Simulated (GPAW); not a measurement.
**Cost against accuracy in the optics of LiF (Griceite)**

Settings are changed, step by step, from a base run on LiF (Griceite).

Program: GPAW 26.7.0. Level of theory: DFT, LDA, plane-wave PAW (GPAW data sets), scalar-relativistic, RPA, optical limit. Results are calculated unless marked as measured.

## 1. Set-up

It takes space group Fm-3m (No. 225, cubic). Conventional cell: a = 4.028 Å, b = 4.028 Å, c = 4.028 Å, α = 90.00°, β = 90.00°, γ = 90.00°. F has 6 Li at 2.01 Å nearest. Li has 6 F at 2.01 Å nearest. Farther neighbours and most contacts between anions are not listed.

Structure file:

```xyz
2
Lattice="0.0000 2.0140 2.0140 2.0140 0.0000 2.0140 2.0140 2.0140 0.0000" Properties=species:S:1:pos:R:3 pbc="T T T"
F     2.0140    2.0140    2.0140
Li    0.0000    0.0000    0.0000
```

## 2. Bands for the response

The response needs many more empty bands than the density does.

This step: DFT, LDA, plane-wave PAW (GPAW data sets), scalar-relativistic, bands at fixed density (GPAW 26.7.0).

File nscf.py:

```python
from ase.dft.bandgap import bandgap
from gpaw import GPAW, FermiDirac

calc = GPAW('gs.gpw').fixed_density(kpts={'size': (15, 15, 15), 'gamma': True}, nbands=25, convergence={'bands': 19},
                                    occupations=FermiDirac(0.001), txt='nscf.txt')
print('gap (eV)', bandgap(calc, output=None)[0])
print('direct gap (eV)', bandgap(calc, direct=True, output=None)[0])
print('top band over the Fermi level (eV)', min(calc.get_eigenvalues(kpt=k)[18] for k in range(len(calc.get_ibz_k_points()))) - calc.get_fermi_level())
calc.write('full.gpw', mode='all')
```

Run with:

```sh
> OMP_NUM_THREADS=1 python nscf.py
```

Numbers of over 12 decimals in the logs are rounded to 6 here.

What it wrote:

```text
Diagonalizing LCAO Hamiltonian
Converting LCAO to pw mode
convergence criteria:
- Maximum integral of absolute [eigenst]ate change: 4e-08 eV^2 / valence electron
maximum number of iterations: 150

SCF iterations
|iter     |      energy | eigst |  dens |
|iter:   1||             | +3.26 |       |
|iter:   2||             | +1.49 |       |
|iter:   3||             | -1.03 |       |
|iter:   4||             | -2.85 |       |
|iter:   5||             | -4.80 |       |
|iter:   6||             | -6.18 |       |
|iter:   7||             | -7.24 |       |
|iter:   8||             | -8.09c|       |
SCF steps: 8
  __  _  _
 | _ |_)|_||  |
 |__||  | ||/\| - 26.7.0

Versions:
  Python: 3.12.14
  ASE:    3.29.0
  Numpy:  2.5.5
  Scipy:  1.18.1
  Libxc:  7.0.0

Input parameters:
  mode=PW(ecut=500.0),
  convergence={'bands': 19},
  gpts=array([15, 15, 15]),
  kpts=MonkhorstPack(size=(15, 15, 15), gamma=True),
  maxiter=150,
  nbands=25,
  occupations=Occupations(name='fermi-dirac', width=0.001, fixmagmom=False),
  parallel={},
  xc=XC(name='LDA')

--- standard output ---
gap (eV) 8.796243
direct gap (eV) 8.800084
top band over the Fermi level (eV) 46.216710
```

Wall time 19 s (1 thread of Arm Neoverse V1, shared host); peak memory 0.15 GiB.

This step gave:

```
gap on the k-mesh      : 8.796 eV
direct gap on the mesh : 8.800 eV
```

## 3. Dielectric function, RPA

Local fields let the induced charge screen the field inside the cell, which as a rule lowers ε, most along directions where the density is uneven.

This step: DFT, LDA, plane-wave PAW (GPAW data sets), scalar-relativistic, RPA, optical limit (GPAW 26.7.0).

File df.py:

```python
from gpaw.response.df import DielectricFunction

df = DielectricFunction('full.gpw', frequencies={'type': 'nonlinear', 'domega0': 0.03, 'omega2': 8},
                        ecut=50,
                        eta=0.15,
                        nbands=19,
                        txt='df.txt')
for direction in ['x']:
    df.get_dielectric_function(xc='RPA', direction=direction, filename=f'df_{direction}.csv')
```

Run with:

```sh
> OMP_NUM_THREADS=1 python df.py
```

What it wrote:

```text
Using integrator: PointIntegrator
NonLinearFrequencyDescriptor(from 0.000 to 86.247 eV, 527 points)
Nonperiodic BCs:  [False False False]
Using integrator: PointIntegrator
NonLinearFrequencyDescriptor(from 0.000 to 86.247 eV, 527 points)
Nonperiodic BCs:  [False False False]

Calculating chi0 body with:
    Ground state adapter containing:
    Number of spins: 1
    Number of kpoints: 3375
    Number of irreducible kpoints: 120
    Number of completely occupied states: 4
    Number of partially occupied states: 4

    Linear response parametrization:
    q_c: [0.0, 0.0, 0.0]
[...]
Calculating chi0 optical extensions with:
    Ground state adapter containing:
    Number of spins: 1
    Number of kpoints: 3375
    Number of irreducible kpoints: 120
    Number of completely occupied states: 4
    Number of partially occupied states: 4

    Linear response parametrization:
    Number of frequency points: 527
    Planewave cutoff: 50.0
    Number of bands: 19
    Number of planewaves: 15
    Broadening (eta): 0.15
Integrating chi0 head and wings.

Symmetries of q_c:
    Direct symmetries (Uq -> q): 48
    Indirect symmetries (TUq -> q): 0
In total 48 allowed symmetries.

120 groups of equivalent kpoints. 96.444444% reduction.

Integral kind: spectral function wings
```

It took 4 s on 1 thread; peak memory 0.17 GiB.

Numbers from this step:

* electronic dielectric constant ε∞, mean over x, y and z (by symmetry where fewer were run): 1.989
* main peak of Im epsilon, first axis: 10.80 eV

Values under the direct gap are tails of Lorentzian lines. Table of Im ε, E ∥ x by photon energy; read off at these points:

```
photon energy (eV)  Im ε, E ∥ x
              0.00            0
              0.50       7.2e-4
              1.00      0.00145
              1.50      0.00222
              2.00      0.00303
              2.50      0.00392
              3.00      0.00490
              3.50      0.00601
              4.00      0.00729
              4.50      0.00881
              5.00       0.0107
              5.50       0.0130
              6.00       0.0160
              6.50       0.0201
              7.00       0.0260
              7.50       0.0353
              8.00       0.0525
              8.50       0.0999
              9.00        0.408
              9.50        0.729
             10.00         1.07
             10.50         1.89
             10.81         2.55
             11.00         2.34
             11.50         2.18
             12.00         1.86
             12.50         1.52
             13.00         1.36
             13.50        0.987
```

The Im ε, E ∥ x has its highest peak at 10.8 eV. 

## 4. Scissors of 0.4 eV

The gap is opened by hand; the transitions move up and the static response falls.

df.py: that of step 3 with these lines changed.

```diff
@@ -6,2 +6,3 @@
                         nbands=19,
+                        eshift=0.4,
                         txt='df.txt')
```

Run with:

```sh
> OMP_NUM_THREADS=1 python df.py
```

What it wrote:

```text
Using integrator: PointIntegrator
NonLinearFrequencyDescriptor(from 0.000 to 86.247 eV, 527 points)
Nonperiodic BCs:  [False False False]
Using integrator: PointIntegrator
NonLinearFrequencyDescriptor(from 0.000 to 86.247 eV, 527 points)
Nonperiodic BCs:  [False False False]

Calculating chi0 body with:
    Ground state adapter containing:
    Number of spins: 1
    Number of kpoints: 3375
    Number of irreducible kpoints: 120
    Number of completely occupied states: 4
    Number of partially occupied states: 4

    Linear response parametrization:
    q_c: [0.0, 0.0, 0.0]
[...]
Calculating chi0 optical extensions with:
    Ground state adapter containing:
    Number of spins: 1
    Number of kpoints: 3375
    Number of irreducible kpoints: 120
    Number of completely occupied states: 4
    Number of partially occupied states: 4

    Linear response parametrization:
    Number of frequency points: 527
    Planewave cutoff: 50.0
    Number of bands: 19
    Number of planewaves: 15
    Broadening (eta): 0.15
Integrating chi0 head and wings.

Symmetries of q_c:
    Direct symmetries (Uq -> q): 48
    Indirect symmetries (TUq -> q): 0
In total 48 allowed symmetries.

120 groups of equivalent kpoints. 96.444444% reduction.

Integral kind: spectral function wings
```

The job ended after 4 s (1 thread; peak memory 0.17 GiB).

This step gave:

* electronic dielectric constant ε∞, mean over x, y and z (by symmetry where fewer were run): 1.965
* main peak of Im epsilon, first axis: 11.21 eV

The runs together. Im ε against photon energy; read off at these points:

```
photon energy (eV)  base run  scissors of 0.4 eV
              0.00         0                   0
              0.50    7.2e-4              6.6e-4
              1.00   0.00145             0.00132
              1.50   0.00222             0.00202
              2.00   0.00303             0.00275
              2.50   0.00392             0.00354
              3.00   0.00490             0.00441
              3.50   0.00601             0.00539
              4.00   0.00729             0.00650
              4.50   0.00881             0.00781
              5.00    0.0107             0.00937
              5.50    0.0130              0.0113
              6.00    0.0160              0.0137
              6.50    0.0201              0.0169
              7.00    0.0260              0.0212
              7.50    0.0353              0.0276
              8.00    0.0525              0.0380
              8.50    0.0999              0.0581
              9.00     0.408               0.124
              9.50     0.729               0.481
             10.00      1.07               0.827
             10.50      1.89                1.22
             10.81      2.55                1.67
             11.00      2.34                2.24
             11.18      2.45                2.54
             11.50      2.18                2.33
             12.00      1.86                2.10
             12.50      1.52                1.59
             13.00      1.36                1.42
             13.50     0.987                1.17
```

ε∞ goes from 1.99 to 1.96 and the main peak goes from 10.8 to 11.2 eV, at about the same cost with the bands' step included (this step alone took 4 s, against 4 s).

The Im ε (base run) has its highest peak at 10.8 eV. 

## 5. Scissors of 0.8 eV

df.py: that of step 4 with these lines changed.

```diff
@@ -6,3 +6,3 @@
                         nbands=19,
-                        eshift=0.4,
+                        eshift=0.8,
                         txt='df.txt')
```

Run with:

```sh
> OMP_NUM_THREADS=1 python df.py
```

What it wrote:

```text
Using integrator: PointIntegrator
NonLinearFrequencyDescriptor(from 0.000 to 86.247 eV, 527 points)
Nonperiodic BCs:  [False False False]
Using integrator: PointIntegrator
NonLinearFrequencyDescriptor(from 0.000 to 86.247 eV, 527 points)
Nonperiodic BCs:  [False False False]

Calculating chi0 body with:
    Ground state adapter containing:
    Number of spins: 1
    Number of kpoints: 3375
    Number of irreducible kpoints: 120
    Number of completely occupied states: 4
    Number of partially occupied states: 4

    Linear response parametrization:
    q_c: [0.0, 0.0, 0.0]
[...]
Calculating chi0 optical extensions with:
    Ground state adapter containing:
    Number of spins: 1
    Number of kpoints: 3375
    Number of irreducible kpoints: 120
    Number of completely occupied states: 4
    Number of partially occupied states: 4

    Linear response parametrization:
    Number of frequency points: 527
    Planewave cutoff: 50.0
    Number of bands: 19
    Number of planewaves: 15
    Broadening (eta): 0.15
Integrating chi0 head and wings.

Symmetries of q_c:
    Direct symmetries (Uq -> q): 48
    Indirect symmetries (TUq -> q): 0
In total 48 allowed symmetries.

120 groups of equivalent kpoints. 96.444444% reduction.

Integral kind: spectral function wings
```

Run time: 3.9 s. Hardware: 1 thread; peak memory 0.17 GiB.

This step gave:

* electronic dielectric constant ε∞, mean over x, y and z (by symmetry where fewer were run): 1.941
* main peak of Im epsilon, first axis: 11.61 eV

The runs together. Im ε against photon energy; read off at these points:

```
photon energy (eV)  base run  scissors of 0.8 eV
              0.00         0                   0
              0.50    7.2e-4              6.0e-4
              1.00   0.00145             0.00121
              1.50   0.00222             0.00184
              2.00   0.00303             0.00250
              2.50   0.00392             0.00321
              3.00   0.00490             0.00399
              3.50   0.00601             0.00486
              4.00   0.00729             0.00584
              4.50   0.00881             0.00697
              5.00    0.0107             0.00830
              5.50    0.0130             0.00991
              6.00    0.0160              0.0119
              6.50    0.0201              0.0144
              7.00    0.0260              0.0178
              7.50    0.0353              0.0225
              8.00    0.0525              0.0294
              8.50    0.0999              0.0410
              9.00     0.408              0.0649
              9.50     0.729               0.163
             10.00      1.07               0.553
             10.50      1.89               0.960
             10.81      2.55                1.07
             11.00      2.34                1.42
             11.50      2.18                2.48
             11.63      2.05                2.55
             12.00      1.86                2.41
             12.50      1.52                1.97
             13.00      1.36                1.48
             13.50     0.987                1.39
```

ε∞ goes from 1.99 to 1.94 and the main peak goes from 10.8 to 11.6 eV, at about the same cost with the bands' step included (this step alone took 3.9 s, against 4 s).

The Im ε (base run) has its highest peak at 10.8 eV. 

## 6. Scissors of 1.2 eV

A scissors shift moves all empty bands up rigidly, as a cheap stand-in for the quasiparticle correction.

df.py: that of step 5 with these lines changed.

```diff
@@ -6,3 +6,3 @@
                         nbands=19,
-                        eshift=0.8,
+                        eshift=1.2,
                         txt='df.txt')
```

Run with:

```sh
> OMP_NUM_THREADS=1 python df.py
```

What it wrote:

```text
Using integrator: PointIntegrator
NonLinearFrequencyDescriptor(from 0.000 to 86.247 eV, 527 points)
Nonperiodic BCs:  [False False False]
Using integrator: PointIntegrator
NonLinearFrequencyDescriptor(from 0.000 to 86.247 eV, 527 points)
Nonperiodic BCs:  [False False False]

Calculating chi0 body with:
    Ground state adapter containing:
    Number of spins: 1
    Number of kpoints: 3375
    Number of irreducible kpoints: 120
    Number of completely occupied states: 4
    Number of partially occupied states: 4

    Linear response parametrization:
    q_c: [0.0, 0.0, 0.0]
[...]
Calculating chi0 optical extensions with:
    Ground state adapter containing:
    Number of spins: 1
    Number of kpoints: 3375
    Number of irreducible kpoints: 120
    Number of completely occupied states: 4
    Number of partially occupied states: 4

    Linear response parametrization:
    Number of frequency points: 527
    Planewave cutoff: 50.0
    Number of bands: 19
    Number of planewaves: 15
    Broadening (eta): 0.15
Integrating chi0 head and wings.

Symmetries of q_c:
    Direct symmetries (Uq -> q): 48
    Indirect symmetries (TUq -> q): 0
In total 48 allowed symmetries.

120 groups of equivalent kpoints. 96.444444% reduction.

Integral kind: spectral function wings
```

Wall time 4 s (1 thread); peak memory 0.17 GiB.

This step gave:

* electronic dielectric constant ε∞, mean over x, y and z (by symmetry where fewer were run): 1.919
* main peak of Im epsilon, first axis: 12.01 eV

The runs together. Table of Im ε by photon energy; read off at these points:

```
photon energy (eV)  base run  scissors of 1.2 eV
              0.00         0                   0
              0.50    7.2e-4              5.5e-4
              1.00   0.00145             0.00110
              1.50   0.00222             0.00168
              2.00   0.00303             0.00228
              2.50   0.00392             0.00293
              3.00   0.00490             0.00363
              3.50   0.00601             0.00440
              4.00   0.00729             0.00527
              4.50   0.00881             0.00626
              5.00    0.0107             0.00741
              5.50    0.0130             0.00877
              6.00    0.0160              0.0104
              6.50    0.0201              0.0125
              7.00    0.0260              0.0152
              7.50    0.0353              0.0187
              8.00    0.0525              0.0238
              8.50    0.0999              0.0314
              9.00     0.408              0.0445
              9.50     0.729              0.0735
             10.00      1.07               0.226
             10.50      1.89               0.647
             10.81      2.55               0.838
             11.00      2.34                1.02
             11.50      2.18                1.53
             12.00      1.86                2.54
             12.50      1.52                2.29
             13.00      1.36                1.97
             13.50     0.987                1.59
```

ε∞ goes from 1.99 to 1.92 and the main peak goes from 10.8 to 12.0 eV, at about the same cost with the bands' step included (this step alone took 4 s, against 4 s).

The Im ε (base run) has its highest peak at 10.8 eV. 

## 7. Scissors of 1.6 eV

df.py: that of step 6 with these lines changed.

```diff
@@ -6,3 +6,3 @@
                         nbands=19,
-                        eshift=1.2,
+                        eshift=1.6,
                         txt='df.txt')
```

Run with:

```sh
> OMP_NUM_THREADS=1 python df.py
```

What it wrote:

```text
Using integrator: PointIntegrator
NonLinearFrequencyDescriptor(from 0.000 to 86.247 eV, 527 points)
Nonperiodic BCs:  [False False False]
Using integrator: PointIntegrator
NonLinearFrequencyDescriptor(from 0.000 to 86.247 eV, 527 points)
Nonperiodic BCs:  [False False False]

Calculating chi0 body with:
    Ground state adapter containing:
    Number of spins: 1
    Number of kpoints: 3375
    Number of irreducible kpoints: 120
    Number of completely occupied states: 4
    Number of partially occupied states: 4

    Linear response parametrization:
    q_c: [0.0, 0.0, 0.0]
[...]
Calculating chi0 optical extensions with:
    Ground state adapter containing:
    Number of spins: 1
    Number of kpoints: 3375
    Number of irreducible kpoints: 120
    Number of completely occupied states: 4
    Number of partially occupied states: 4

    Linear response parametrization:
    Number of frequency points: 527
    Planewave cutoff: 50.0
    Number of bands: 19
    Number of planewaves: 15
    Broadening (eta): 0.15
Integrating chi0 head and wings.

Symmetries of q_c:
    Direct symmetries (Uq -> q): 48
    Indirect symmetries (TUq -> q): 0
In total 48 allowed symmetries.

120 groups of equivalent kpoints. 96.444444% reduction.

Integral kind: spectral function wings
```

Run time: 3.9 s. Hardware: 1 thread; peak memory 0.17 GiB.

This step gave:

```
electronic dielectric constant ε∞, mean over x, y and z (by symmetry where fewer were run) : 1.898
main peak of Im epsilon, first axis                                                        : 12.41 eV
```

(Part 1 of 2 ends here.)

[Machine, clock and banner lines and Python warnings are left out of the logs.]

[Logs are printed without paths, hosts, clocks, repeated set-up lines and the standing remarks that a program may print on its own settings, such as how far it seeks lower states.]

[Hosts, paths, dates, database ids (printed as entryN), source tags and the programs' standing remarks are cut or masked in the printed files.]
